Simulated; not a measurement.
# Charge state +1 of V_K in K2TiF6 (P-3m1), part 2 of 2

Wanted: the geometry of V_K at charge +1 in K2TiF6 (P-3m1), and the states that it brings. We take a cell of 54 host atoms with 1 K taken out.

Plane-wave PAW DFT, PBEsol, HSE06 and PBE0 form with 0.429 exact exchange; relaxation and single points of a defect supercell at fixed charge in a uniform background.

So far: The structure; Geometry, PBEsol; Relaxation, HSE06.

In doubt: the hybrid run may have settled on a false gap or state (steps 5, 6), so the values of those runs are not to be relied on.

## Step 4: Single point

Level of this step: plane-wave PAW DFT, HSE06; single point of a supercell at fixed charge in a uniform background.

This run also reports how far each state near the gap is spread.

qp1.hyb/input.yaml reads:

```yaml
crystal:
  checkpoint: "../qp1.hrelax.run"
  host: checkpoint
total_charge: 1
basis:
  ecutwfc: 420
  xc_grid: 2
hamiltonian:
  xc: hse06
kpoints:
  mp_grid: { grid: [1, 1, 1] }
scf:
  occupations: { method: fermi_dirac, width: 0.01 }
  max_iter: 60
output:
  forces: true
  charged_corrections:
    epsilon: [2.35, 2.35, 2.3]
    static_epsilon: [9.46, 9.46, 10.69]
    defect_position: [0.666667, 0.666667, 0.650093]
  eigenvalues: true
  eigenstates: { localisation: true }
checkpoint:
  read: "../qp1.hrelax.run"
  write: "../qp1.hyb.run"
  compress: false
  write_wavefunctions: false
  write_every: 100000
```

Launch:

```sh
> dft run input.yaml --threads 32 --pin off --max-ram 84787MiB --backend cuda --events-out ev --progress --plain --runs-dir out --max-vram 78GiB
```

Numbers of over 12 decimals in the logs are rounded to 6 here.

Output:

```text
[...]
device memory: the entry about to start is reckoned to put 4.1 GiB on a device that reports 173.1 GiB free (of which the cap on the GPU budget leaves the run 78.0 GiB)
GPU FFT provider: cuFFT
GPU libraries: cuBLAS 13.8.1, cuFFT 12.4.0, cuSOLVER 12.3.2
GPU matrix products: emulated (plane waves: as basis.precision tells), large ones in fixed point in workspaces of 1.00 GiB
Crystal: 53 atoms, lattice volume = 785.697 Å³
Basis set: ecut = 420 eV, 15427 PW (Γ), exchange–correlation on 144×144×128 points (8 copies of the dense FFT grid, shifted against one another)
Bands: 264, of which v1, the nominal top of the filled ones, is band 211 counted from 1 (210 counted from 0)
Symmetry: 1 space group operations
[...]
k-points: 1
[...]
Stability of the state it starts from, as read at its close in the unpolarized treatment: not read, because the functional holds exact exchange (a hybrid, or Hartree-Fock), whose exchange loop this test does not read (fock_operator)
[...]
hybrid outer 1: dexx = +3.360e-9 eV, tail = 8.13e-8 eV
[...]
SCF 2 converged in 11 iterations: F = -61083.303424 eV  dr2 = 1.51e-10
[...]
WARN: the filled states extend beyond the cell (their overlap across the Brillouin zone is 0.048, against 0 in a metal and nearly 1 for localised states). With one k-point a hybrid's gap, moments and forces can then be wrong. [...]
[...]
Free energy (F): -61083.303424 eV
[...]
Internal energy: -61083.303424 eV  (E = F + TS)
E sigma→0 (E₀):  -61083.303424 eV
Entropy (-TS):   -0.000001 eV (-0.000 meV/atom)
Fermi energy:    -0.394916 eV
[...]
--- Forces (eV/Å), atoms counted from 1 ---
  atom   1  K     -0.00085879    -0.00048534     0.00035599
  atom   2  K      0.00008559     0.00085984     0.00043788
  [... 4 atoms left out ...]
  [... 47 more lines of this table ...]
  max |Σ_I F_I| component: 1.95e-4 eV/Å
[...]
F Makov-Payne    = n/a  (the rows are of the electrons' constant alone; dft place-levels tells what screens the charge)
[...]
--- Band table (eV) ---
[...]
```

Wall time 5.2 s (1 × NVIDIA GB200 with 32 threads of Arm Neoverse V2, shared host); peak memory 1.6 GiB; 15 s of CPU time.

In the SCF lines HF is the Harris–Foulkes energy and dr2 the Hartree energy of the density residual, in eV; the loop may stop once dr2 is under the threshold and the program's other checks hold. Hψ counts applications of the Hamiltonian.

From eigenstates.tsv, first k-point; energies on the run's zero. The participation number counts the atoms that a state is spread over, of 53; bands count from 0.

| spin | band | energy (eV) | occupation | participation | largest share on | share |
| --- | --- | --- | --- | --- | --- | --- |
| both | 205 | -0.582 | 2.00 | 21.0 | F17 | 0.11 |
| both | 206 | -0.581 | 2.00 | 24.4 | F12 | 0.07 |
| both | 207 | -0.580 | 2.00 | 24.3 | F17 | 0.07 |
| both | 208 | -0.554 | 2.00 | 34.6 | F36 | 0.03 |
| both | 209 | -0.542 | 2.00 | 24.1 | F44 | 0.07 |
| both | 210 | -0.542 | 2.00 | 24.1 | F37 | 0.08 |
| both | 211 | -0.256 | 0.00 | 34.8 | F10 | 0.04 |
| both | 212 | 6.807 | 0.00 | 8.2 | Ti35 | 0.18 |
| both | 213 | 6.855 | 0.00 | 5.2 | Ti35 | 0.26 |
| both | 214 | 6.855 | 0.00 | 5.2 | Ti33 | 0.26 |
| both | 215 | 6.870 | 0.00 | 6.1 | Ti9 | 0.33 |

Under HSE06 at the zone centre alone, the highest filled state is spread over 24 of 53 atoms, and the lowest empty one, 0.29 eV above it, is spread over 35 of 53 atoms.

## Step 5: Single point

The energy is taken again at one point at (¼, ¼, ¼), on the same structure.

The sampling is now one point at (¼, ¼, ¼).

qp1.hybq/input.yaml, as its differences from qp1.hyb/input.yaml of step 4:

```diff
@@ -10,3 +10,3 @@
 kpoints:
-  mp_grid: { grid: [1, 1, 1] }
+  mp_grid: { grid: [1, 1, 1], shift: [0.25, 0.25, 0.25] }
 scf:
@@ -21,6 +21,5 @@
   eigenvalues: true
-  eigenstates: { localisation: true }
 checkpoint:
   read: "../qp1.hrelax.run"
-  write: "../qp1.hyb.run"
+  write: "../qp1.hybq.run"
   compress: false
```

Output:

```text
[...]
Warning: kpoints.mp_grid.shift: disabling space-group detection — at a shift other than 0 and half a step a hybrid functional's run that is held to the crystal's symmetry can end above its lowest state, and by default nothing tells of it, so the full k-mesh [...]
[...]
Crystal: 53 atoms, lattice volume = 785.697 Å³
Basis set: ecut = 420 eV, 15427 PW (Γ), exchange–correlation on 144×144×128 points (8 copies of the dense FFT grid, shifted against one another)
Bands: 264, of which v1, the nominal top of the filled ones, is band 211 counted from 1 (210 counted from 0)
Symmetry: 1 space group operations
k-points: 1
[...]
SCF iter   1: F=—  HF=-61087.110413 eV  |Δ(HF+E_count)|=         —  Δρ=3.53e-2  dr2=1.30e1  Hψ=1558
[...]
SCF 1 converged in 45 iterations: F = -61084.866800 eV  dr2 = 8.20e-10
[...]
at 6 of the mixer's solves, all of them in the SCFs whose states led to this one, it left a direction of its history that read negative out of its fit and stepped the other way along it
[...]
The gap between the highest filled level (band 210 at k=0, -0.435 eV) and the lowest unfilled level (band 211 at k=0, -0.254 eV) of the accepted state, 0.181 eV, is smaller than 0.277 eV, by which the exchange kernel's term at q+G=0 lowers a full level on [...]
[...]
Free energy (F): -61083.323825 eV
[...]
Internal energy: -61083.323776 eV  (E = F + TS)
E sigma→0 (E₀):  -61083.323800 eV
Entropy (-TS):   -0.000050 eV (-0.001 meV/atom)
Fermi energy:    -0.343952 eV
[...]
--- Forces (eV/Å), atoms counted from 1 ---
  atom   1  K      0.00217574     0.00346878     0.00587295
  atom   2  K      0.00065361     0.00797238    -0.00291045
  [... 4 atoms left out ...]
  [... 47 more lines of this table ...]
  max |Σ_I F_I| component: 1.86e-4 eV/Å
[...]
--- Band table (eV) ---
[...]
```

The job ended after 70 s (1 × NVIDIA GB200 with 32 threads; peak memory 2 GiB).

Under HSE06 at one point at (¼, ¼, ¼) the largest force component on this structure is 0.14 eV/Å, so it isn't at rest in these settings. Filled and empty levels lie 0.18 eV apart.

## Step 6: Single point on the relaxed structure, PBE0 form with 0.429 exact exchange

PBE0 form with 0.429 exact exchange on the same structure is run to see how far the result rests on the functional; the sampling changes too, to the zone centre alone, so differences hold both changes.

The sampling is now the zone centre alone.

qp1.hyb2/input.yaml, as its differences from qp1.hybq/input.yaml of step 5:

```diff
@@ -8,5 +8,5 @@
 hamiltonian:
-  xc: hse06
+  xc: { preset: pbe0, exx: 0.429 }
 kpoints:
-  mp_grid: { grid: [1, 1, 1], shift: [0.25, 0.25, 0.25] }
+  mp_grid: { grid: [1, 1, 1] }
 scf:
@@ -23,3 +23,3 @@
   read: "../qp1.hrelax.run"
-  write: "../qp1.hybq.run"
+  write: "../qp1.hyb2.run"
   compress: false
```

Output:

```text
[...]
Warning: checkpoint.read: hamiltonian.xc differs: saved hse06, current {"exchange":"pbe","correlation":"pbe","exx":{"coeff":0.429,"omega":null}}; the SCF iterates under this deck's functional from the saved state
Warning: checkpoint.read: where the exact-exchange loop starts from the saved orbitals it accepts no state on its first cycle, because this run solves another Hamiltonian than the state is shown to have been converged in: a small first step does not show that [...]
[...]
Crystal: 53 atoms, lattice volume = 785.697 Å³
Basis set: ecut = 420 eV, 15427 PW (Γ), exchange–correlation on 144×144×128 points (8 copies of the dense FFT grid, shifted against one another)
Bands: 264, of which v1, the nominal top of the filled ones, is band 211 counted from 1 (210 counted from 0)
Symmetry: 1 space group operations
[...]
k-points: 1
[...]
SCF 3 converged in 7 iterations: F = -61098.042817 eV  dr2 = 2.29e-10
[...]
hybrid outer 1: dexx = +1.521e-1 eV, tail = 1.49e-4 eV
[...]
hybrid outer 2: dexx = +3.321e-1 eV, tail = inf eV, Δε = 8.34e-2 eV (about 7.08e-2 eV left of the loop's levels), ΔF = 2.68e-1 eV/Å (tail inf)
[...]
SCF 8 converged in 28 iterations: F = -61098.042823 eV  dr2 = 5.08e-9
[...]
SCF 9 converged in 20 iterations: F = -61098.042817 eV  dr2 = 9.44e-13
[...]
Free energy (F): -61098.042817 eV
[...]
Internal energy: -61098.042817 eV  (E = F + TS)
E sigma→0 (E₀):  -61098.042817 eV
Fermi energy:    -1.579158 eV
[...]
--- Forces (eV/Å), atoms counted from 1 ---
  atom   1  K     -0.00790648    -0.00456696    -0.02597391
  atom   2  K      0.00005684     0.00902843    -0.02588465
  [... 4 atoms left out ...]
  [... 47 more lines of this table ...]
  max |Σ_I F_I| component: 6.36e-5 eV/Å
[...]
--- Band table (eV) ---
[...]
```

Wall time 20 s (1 × NVIDIA GB200 with 32 threads); peak memory 1.6 GiB; 42 s of CPU time.

Under PBE0 form with 0.429 exact exchange at the zone centre alone the largest force component on this structure is 0.29 eV/Å, so it isn't at rest in these settings. Filled and empty levels lie 1.47 eV apart, against 0.29 eV under HSE06 at the same k-points.

## Step 7: Results

* charge: +1
* total moment: none, the run has no spin polarisation
* energy over the lowest state of this charge, uncorrected: 4.04 eV
* energy gained in the first finished relaxation of this state as set up: 0.62 eV, from the randomly displaced start
* largest displacement from the ideal sites (HSE06): 0.24 Å, counted against the far atoms
* atoms nearest to the centre (HSE06): F 2.89, F 2.89, F 2.90, F 2.94, F 2.95, F 2.95, F 2.95, F 2.96, F 2.96 Å
* highest filled state at the first k-point: spread over 24 of 53 atoms
* lowest empty state at the first k-point: 0.29 eV above it, spread over 35 of 53 atoms

**Reading.** At charge +1 the cell relaxes by 0.62 eV from its start (a figure that depends in part on that start) in its first finished relaxation; after the last one (HSE06) atoms stand up to 0.24 Å from the ideal sites; at the first k-point the highest filled state is spread over 24 of 53 atoms and the lowest empty one lies 0.29 eV above it. Another run of this charge, with another spin or start, lies 4.04 eV lower under PBE0 form with 0.429 exact exchange at the zone centre alone, so this is not the ground state. The energy fell by 0.621 eV from the randomly displaced start; against the sites as typed, K29 ends farthest off, by 0.25 Å, once the mean shift is taken out. Under HSE06, from the first step to the last the energy fell by 0.043 eV, and the largest move was 0.032 Å (F17 and 1 other atom alike). Under HSE06 at one point at (¼, ¼, ¼) the largest force component on this structure is 0.14 eV/Å, so it isn't at rest in these settings. Fixed occupations did not converge here, and a width of 0.01 eV did. Keep in mind: sampling at the zone centre alone can move energies of charged and open-shell states by tenths of an eV or more in cells of this size; the structures are those of HSE06; force components of up to 0.29 eV/Å remain in a run at the final settings.

[Logs are printed without paths, hosts, clocks, repeated set-up lines and the standing remarks that a program may print on its own settings, such as how far it seeks lower states.]

[Hosts, paths, dates, database ids (printed as entryN), source tags and the programs' standing remarks are cut or masked in the printed files.]

[A defect's name tells the site on which it was built; relaxed atoms can leave that site.]

[For some hosts the program warned that the k-mesh of the response run may be too coarse for force constants and the static dielectric constant; such warnings are not shown here.]
